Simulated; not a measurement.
# CdF2 (Fm-3m): G0W0 against the exchange fraction of its start

Aim: G0W0 for CdF2 (Fm-3m) as the exact-exchange fraction of the start is raised.

Method: G0W0 on a series of starts, plane waves, PAW.

Report form: the programs' logs are mostly left out.

In doubt: masses and optical values from hybrid runs of this build are listed as unsure, which bears on the screening that GW takes from such a start.

## (1) Set-up

It takes space group Fm-3m (No. 225, cubic). The conventional cell has a = 5.388 Å, b = 5.388 Å, c = 5.388 Å, α = 90.00°, β = 90.00°, γ = 90.00°. Nearest to Cd lie 8 F at 2.33 Å. F has 4 Cd at 2.33 Å nearest. Farther neighbours and most contacts between anions are not listed.

The cell and positions come from the Crystallography Open Database and are kept as given unless a step says otherwise.

## (2) Start PBE

Now the one-shot GW correction: screening in the RPA, then the self-energy of the levels asked for. This step takes PAW set soft_1 files.

This step: G0W0 on PBE, plane waves, PAW; PAW set soft_1.

The input, input.yaml:

```yaml
crystal:
  lattice:
    - [0.0, 2.694, 2.694]
    - [2.694, 0.0, 2.694]
    - [2.694, 2.694, 0.0]
  atoms:
    - { symbol: Cd, position: [0.0, 0.0, 0.0] }
    - { symbol: F, position: [0.25, 0.25, 0.25] }
    - { symbol: F, position: [0.75, 0.75, 0.75] }
kpoints:
  mp_grid: { grid: [6, 6, 6] }
hamiltonian:
  xc: pbe
  pseudopotentials: { kind: paw, paw: { folder: soft_1 } }
scf:
  occupations: { method: fixed }
gw:
  n_empty_bands: 163
  ecut_chi: 150.0
  qp_bands: [v2, c2]
  qp_kpoints: band_edges
  screening: { model: contour_deformation }
```

Run with:

```sh
dft run input.yaml --threads 2 --pin off --max-ram 92160MiB --backend cuda --events-out ev --progress --plain --runs-dir out --devices 1 --max-vram 13GiB
```

Run time: 19 s. Hardware: 1 × NVIDIA H100 80GB HBM3 (shared by 6 runs) with 2 threads of AMD EPYC 7R13 (Zen 3), shared host; peak memory 1.2 GiB.

This step gave:

```
bands summed                                 : 180
RPA ε∞ on this mesh (eigenvalues)            : 2.768, 2.768, 2.768
plane waves in the screening matrix          : 169
q-points in the mesh                         : 216
G0W0 gap on the mesh                         : 5.385 eV
k of the valence top                         : 0.1667, -0.5, -0.3333
k of the conduction bottom                   : 0, 0, 0
starting gap on the mesh                     : 3.118 eV
Z at the valence top                         : 0.7632
Z at the conduction bottom                   : 0.8570
least direct G0W0 gap on the computed points : 6.059 eV
```

The gap on the mesh goes from 3.12 eV to 5.39 eV, a correction of +2.27 eV. Between the two edge states, bare exchange in place of the xc potential would open the gap by 11.85 eV, and correlation takes back 9.58 eV.

## (3) Start PBE with 5 % exact exchange

The share of exact exchange in the start is moved, to follow start and result together. These starts are built on PBE, whatever the semilocal base run was.

This step: G0W0 on PBE with a share 0.05 of exact exchange, plane waves, PAW; PAW set soft_1.

Edit input.yaml of step 2 so:

```diff
@@ -12,3 +12,3 @@
 hamiltonian:
-  xc: pbe
+  xc: { exchange: pbe, correlation: pbe, exx: { coeff: 0.05 } }
   pseudopotentials: { kind: paw, paw: { folder: soft_1 } }
```

Wall time 41 s (1 × NVIDIA H100 80GB HBM3 (shared by 6 runs) with 2 threads); peak memory 1.4 GiB.

Numbers from this step:

```yaml
bands_summed: 180
rpa_eps_infinity_on_this_mesh_eigenvalues: 2.627, 2.627, 2.627
plane_waves_in_the_screening_matrix: 169
q_points_in_the_mesh: 216
g0w0_gap_on_the_mesh: 5.696 eV
k_of_the_valence_top: 0.1667, -0.5, -0.3333
k_of_the_conduction_bottom: 0, 0, 0
starting_gap_on_the_mesh: 3.671 eV
z_at_the_valence_top: 0.7761
z_at_the_conduction_bottom: 0.8654
least_direct_g0w0_gap_on_the_computed_points: 6.382 eV
```

Against the run with 6×6×6 mesh, 163 empty bands, screening to 150 eV, PAW set soft_1 files on PBE, the gap moves by +0.31 eV, while the start moved by +0.55 eV.

## (4) Start PBE with 20 % exact exchange

This step: G0W0 on PBE with a share 0.2 of exact exchange, plane waves, PAW; PAW set soft_1.

Edit input.yaml of step 3 so:

```diff
@@ -12,3 +12,3 @@
 hamiltonian:
-  xc: { exchange: pbe, correlation: pbe, exx: { coeff: 0.05 } }
+  xc: { exchange: pbe, correlation: pbe, exx: { coeff: 0.2 } }
   pseudopotentials: { kind: paw, paw: { folder: soft_1 } }
```

Wall time 34 s (1 × NVIDIA H100 80GB HBM3 (shared by 6 runs) with 2 threads); peak memory 1.4 GiB; 43 s of CPU time.

This step gave:

- bands summed: 180
- RPA ε∞ on this mesh (eigenvalues): 2.315, 2.315, 2.315
- plane waves in the screening matrix: 169
- G0W0 gap on the mesh: 6.522 eV
- k of the valence top: 0.1667, -0.5, -0.3333
- k of the conduction bottom: 0, 0, 0
- starting gap on the mesh: 5.385 eV
- least direct G0W0 gap on the computed points: 7.234 eV

Against the run with 6×6×6 mesh, 163 empty bands, screening to 150 eV, PAW set soft_1 files on PBE with 5 % exact exchange, the gap moves by +0.83 eV, while the start moved by +1.71 eV.

## (5) Start PBE with 40 % exact exchange

This step: G0W0 on PBE with a share 0.4 of exact exchange, plane waves, PAW; PAW set soft_1.

Edit input.yaml of step 4 so:

```diff
@@ -12,3 +12,3 @@
 hamiltonian:
-  xc: { exchange: pbe, correlation: pbe, exx: { coeff: 0.2 } }
+  xc: { exchange: pbe, correlation: pbe, exx: { coeff: 0.4 } }
   pseudopotentials: { kind: paw, paw: { folder: soft_1 } }
```

Elapsed: 40 s, on 1 × NVIDIA H100 80GB HBM3 (shared by 6 runs) with 2 threads; peak memory 1.4 GiB.

Numbers from this step:

```yaml
bands_summed: 180
rpa_eps_infinity_on_this_mesh_eigenvalues: 2.048, 2.048, 2.048
plane_waves_in_the_screening_matrix: 169
g0w0_gap_on_the_mesh: 7.435 eV
k_of_the_valence_top: 0.1667, -0.5, -0.3333
k_of_the_conduction_bottom: 0, 0, 0
starting_gap_on_the_mesh: 7.775 eV
least_direct_g0w0_gap_on_the_computed_points: 8.167 eV
```

Against the run with 6×6×6 mesh, 163 empty bands, screening to 150 eV, PAW set soft_1 files on PBE with 20 % exact exchange, the gap moves by +0.91 eV, while the start moved by +2.39 eV.

## (6) Start PBE with 50 % exact exchange

This step: G0W0 on PBE with a share 0.5 of exact exchange, plane waves, PAW; PAW set soft_1.

Edit input.yaml of step 5 so:

```diff
@@ -12,3 +12,3 @@
 hamiltonian:
-  xc: { exchange: pbe, correlation: pbe, exx: { coeff: 0.4 } }
+  xc: { exchange: pbe, correlation: pbe, exx: { coeff: 0.5 } }
   pseudopotentials: { kind: paw, paw: { folder: soft_1 } }
```

The job ended after 54 s (1 × NVIDIA H100 80GB HBM3 (shared by 6 runs) with 2 threads; peak memory 1.4 GiB; 47 s of CPU time).

This step gave:

- bands summed: 180
- RPA ε∞ on this mesh (eigenvalues): 1.952, 1.952, 1.952
- plane waves in the screening matrix: 169
- G0W0 gap on the mesh: 7.828 eV
- k of the valence top: 0.1667, -0.5, -0.3333
- k of the conduction bottom: 0, 0, 0
- starting gap on the mesh: 9.004 eV
- least direct G0W0 gap on the computed points: 8.566 eV

Against the run with 6×6×6 mesh, 163 empty bands, screening to 150 eV, PAW set soft_1 files on PBE with 40 % exact exchange, the gap moves by +0.39 eV, while the start moved by +1.23 eV.

## (7) Start PBE with 60 % exact exchange

This step: G0W0 on PBE with a share 0.6 of exact exchange, plane waves, PAW; PAW set soft_1.

Edit input.yaml of step 6 so:

```diff
@@ -12,3 +12,3 @@
 hamiltonian:
-  xc: { exchange: pbe, correlation: pbe, exx: { coeff: 0.5 } }
+  xc: { exchange: pbe, correlation: pbe, exx: { coeff: 0.6 } }
   pseudopotentials: { kind: paw, paw: { folder: soft_1 } }
```

Wall time 43 s (1 × NVIDIA H100 80GB HBM3 (shared by 6 runs) with 2 threads); peak memory 1.4 GiB.

Numbers from this step:

```
bands summed                                 : 180
RPA ε∞ on this mesh (eigenvalues)            : 1.872, 1.872, 1.872
plane waves in the screening matrix          : 169
G0W0 gap on the mesh                         : 8.185 eV
k of the valence top                         : 0.1667, -0.5, -0.3333
k of the conduction bottom                   : 0, 0, 0
starting gap on the mesh                     : 10.25 eV
least direct G0W0 gap on the computed points : 8.929 eV
```

Against the run with 6×6×6 mesh, 163 empty bands, screening to 150 eV, PAW set soft_1 files on PBE with 50 % exact exchange, the gap moves by +0.36 eV, while the start moved by +1.25 eV.

## (8) Start Hartree-Fock

This step: G0W0 on Hartree-Fock, plane waves, PAW; PAW set soft_1.

Edit input.yaml of step 7 so:

```diff
@@ -12,3 +12,3 @@
 hamiltonian:
-  xc: { exchange: pbe, correlation: pbe, exx: { coeff: 0.6 } }
+  xc: hf
   pseudopotentials: { kind: paw, paw: { folder: soft_1 } }
```

Wall time 52 s (1 × NVIDIA H100 80GB HBM3 (shared by 6 runs) with 2 threads); peak memory 1.4 GiB.

Numbers from this step:

```
bands summed                                 : 180
RPA ε∞ on this mesh (eigenvalues)            : 1.654, 1.654, 1.654
plane waves in the screening matrix          : 169
G0W0 gap on the mesh                         : 9.295 eV
k of the valence top                         : 0.1667, -0.5, -0.3333
k of the conduction bottom                   : 0, 0, 0
starting gap on the mesh                     : 15.32 eV
least direct G0W0 gap on the computed points : 10.10 eV
```

Against the run with 6×6×6 mesh, 163 empty bands, screening to 150 eV, PAW set soft_1 files on PBE with 60 % exact exchange, the gap moves by +1.11 eV, while the start moved by +5.07 eV.

## (9) The series

All with 6×6×6 mesh, 163 empty bands, screening to 150 eV, PAW set soft_1 files. The hybrids mix exact exchange into PBE; the row at zero is PBE, and that at one is Hartree-Fock, without correlation. Times are wall times on 1 × NVIDIA H100 80GB HBM3 (shared by 6 runs) with 2 threads of AMD EPYC 7R13 (Zen 3), shared host, good to a factor of about two.

```
exact-exchange fraction  starting gap (eV)  G0W0 gap (eV)  shift (eV)  mean RPA ε∞  time
                      0               3.12           5.39       +2.27         2.77  19 s
                   0.05               3.67           5.70       +2.03         2.63  41 s
                    0.2               5.39           6.52       +1.14         2.31  34 s
                    0.4               7.78           7.44       −0.34         2.05  40 s
                    0.5               9.00           7.83       −1.18         1.95  54 s
                    0.6              10.25           8.19       −2.07         1.87  43 s
                      1              15.32           9.29       −6.02         1.65  52 s
```

How the two edges are built up, in eV (the quasiparticle level is the starting level plus Σx plus Σc less Vxc):

```
         run               edge  start      Σx     Σc     Vxc     Z     QP
         PBE        valence top   6.41  -33.50   5.89  -26.15  0.76   4.95
         PBE  conduction bottom   9.53   -9.26  -3.69  -13.76  0.86  10.34
Hartree-Fock        valence top  -0.52  -33.59   3.37  -33.59  0.90   2.85
Hartree-Fock  conduction bottom  14.80   -7.03  -2.66   -7.03  0.94  12.15
```

For a hybrid start, Vxc holds its share of exact exchange.

## (10) What came out

```yaml
pbe: start 3.12 eV, G0W0 5.39 eV
pbe_with_5_exact_exchange: start 3.67 eV, G0W0 5.70 eV
pbe_with_20_exact_exchange: start 5.39 eV, G0W0 6.52 eV
pbe_with_40_exact_exchange: start 7.78 eV, G0W0 7.44 eV
pbe_with_50_exact_exchange: start 9.00 eV, G0W0 7.83 eV
pbe_with_60_exact_exchange: start 10.25 eV, G0W0 8.19 eV
hartree_fock: start 15.32 eV, G0W0 9.29 eV
known_limits: not at the basis limit; d shell near the gap, gap tends to lie low; no spin-orbit coupling
```

**Reading.** From 0 to 1 the starting gap changes by +12.20 eV and the G0W0 gap by +3.91 eV, while the mean ε∞ goes from 2.77 to 1.65. The correction changes sign near 0.35, where start and G0W0 agree at about 7.23 eV; one over ε∞ there is 0.47. Bands and cutoff are finite, so the gap is not at the basis limit. The miss can reach some tenths of an eV and take either sign; the mesh is an error of its own. A d shell, filled or nearly so, lies near the gap. One-shot GW converges very slowly in bands there, not always from below, and on a semilocal start the gap tends to come out low; starts rich in exact exchange can overshoot instead. The many-body steps are scalar-relativistic: spin-orbit coupling is not in them.

[Paths, hosts, dates, memory and timing lines, banners, echoed tables and standing remarks are left out of the program output.]

[Logs are printed without paths, hosts, clocks, repeated set-up lines and the standing remarks that a program may print on its own settings, such as how far it seeks lower states.]

[Runs of the session that timed out or met a known fault of the program may be left out.]

[Cells called generated may have been cut or substituted from an entry of the Crystallography Open Database or the Materials Project.]

[Hosts, paths, dates, database ids (printed as entryN), source tags and the programs' standing remarks are cut or masked in the printed files.]
